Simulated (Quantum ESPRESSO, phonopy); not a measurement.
# Li: pressure against volume, fitted and tested on a withheld row

System: Li, 1 Li in the cell, space group Im-3m. From the study “Li (Im-3m): phonons against volume”.

Method: DFT PBE, scalar-relativistic, plane waves, GBRV ultrasoft pseudopotentials (Quantum ESPRESSO 7.5). Settings shared by all rows: cutoff 45 Ry. Imaginary modes appear at V/V0 = 0.98, 1, 1.02, 1.04, 1.06 and 1.085, so too few stable volumes remain for a free-energy fit. The supercell is small, so only a few wavevectors are exact. In a metal soft modes also hang on the k-mesh and the smearing, which were not converged here.

Computed values, one withheld:

```
volume (Å³/atom)  pressure (GPa)
          19.873               ?
          20.279          -0.013
          20.684          -0.279
           21.09          -0.523
          21.495          -0.747
          22.002          -1.002
```

Q: Fit the rows given and predict the pressure at volume = 19.873 Å³/atom.

**Law.** The bulk modulus is B = −dP/d ln V, and it changes with volume, so the pressure is fitted as a parabola in u = ln(V/21.09). In symbols, P = c0 + c1 u + c2 u², with pressure in GPa.

**Fit.** Least squares on 5 rows gives c0 = -0.52312, c1 = -12.1867 and c2 = 20.7789.

```
volume (Å³/atom)          u  computed      fit  computed − fit
          20.279  -0.039213    -0.013  -0.0133          0.0003
          20.684  -0.019439    -0.279  -0.2784         -0.0006
           21.09          0    -0.523  -0.5231          0.0001
          21.495   0.019021    -0.747  -0.7474          0.0004
          22.002   0.042334    -1.002  -1.0018         -0.0002
```

At V = 21.09, where u = 0, the slope gives B = −dP/d ln V = 12.2 GPa. The fit crosses zero pressure at u = -0.0402, V = 20.26 Å³/atom.

**Prediction.** At volume = 19.873 Å³/atom, u = -0.059437, so the law predicts 0.2746 GPa. The computed value is 0.277 GPa, 0.0024 above the prediction (0.9 % of it). The row lies beyond the fitted rows, so this is an extrapolation. The miss is 6.4 times the rms residual of the fit, 0.0004.

Measured cost of this study's runs, whether or not they are used above (Quantum ESPRESSO's pw.x, PBE, Li, cutoff 45 Ry), all on 8 MPI ranks of Arm Neoverse V2, shared host:

| run | atoms | k-mesh | supercell | runs | wall time |
| --- | --- | --- | --- | --- | --- |
| SCF | 1 | 8×8×8 | – | 1 | 1 s |
| cell relaxation | 1 | 14×14×14 | – | 1 | 6.9 s |
| SCF | 1 | 16×16×16 | – | 6 | 2.1 to 2.4 s each |
| SCF | 27 in the unit cell | 5×5×5 | 3×3×3 | 2 | 2.4 to 2.6 min each |
| SCF | 27 in the unit cell | 4×4×4 | 3×3×3 | 4 | 1.8 to 1.9 min each |

[Logs are printed without paths, hosts, clocks, repeated set-up lines and the standing remarks that a program may print on its own settings, such as how far it seeks lower states.]

[Hosts, paths, dates, database ids (printed as entryN), source tags and the programs' standing remarks are cut or masked in the printed files.]

[A step with changed settings may run another functional than the one named; its input shows which.]
